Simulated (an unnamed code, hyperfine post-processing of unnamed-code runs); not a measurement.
# From spin density to shift: 31P in NaMnPO4

A spin-polarised calculation (DFT, PBEsol+U, plane-wave PAW, default files (PAW set soft_2), collinear spin, scalar-relativistic; the unnamed code) with all Mn moments parallel (S = 2.5 each) puts a spin density ρ↑ − ρ↓ of 0.5153 e/Å³, counted along the moments, at one P nucleus (6 Mn through links of 128° (4) and 138° (2)). Take g = 2, spin-only moments and Θ = 0 K (a pure Curie law); γ/2π of 31P is 17.2515 MHz/T.

**Task.** Find the contact field, the hyperfine constant and the contact shift at 340 K and 250 K, supposing that the crystal is a paramagnet with these local moments at both.

1. A spin density ρ_s carries a moment density μB ρ_s, and the contact field is B_c = (2μ₀/3) μB ρ_s. For 1 e/Å³ that is 7.769 T, so B_c = 4.003 T.

2. With H = A S·I summed over the ions, A = γB_c/(2πS) = 17.2515 × 4.003 / 2.5 = 27.6 MHz.

3. In a field B0 the paramagnet reaches only a fraction of saturation, M/M_sat = g μB (S + 1) B0 / [3 k_B (T − Θ)]. At 340 K this is 4.6098e-03 per tesla, or 5.39 % at 11.7 T.

4. The shift is that fraction of B_c over B0, so B0 drops out: δ = 4.003 × 4.6098e-03 × 10⁶ = 18500 ppm at 340 K.

5. At 250 K it scales by (340 − Θ)/(250 − Θ) = 1.360, to 25100 ppm.

6. The sign says that the spin at the nucleus is parallel to the Mn moments, as where half-filled orbitals delocalise onto the site. Over this level and the 2 others of the session's ladder with the same moment and an open gap (any hybrids aside), the field runs from 3.76 to 4.09 T. Spin flips in this cell gave a rough Θ of -36 K, not relied on, which would scale the first shift by 0.90. Orbital and pseudocontact parts are not included.

Cost of the run (unnamed code, SCF and fields at the nuclei, PBEsol+U, spin-polarised, NaMnPO4, 28 atoms, k-mesh 3×4×5, cutoff 420 eV): 55 s of wall time on 4 threads of Arm Neoverse V2, shared host.

[Hosts, paths, dates, database ids (printed as entryN), source tags and the programs' standing remarks are cut or masked in the printed files.]
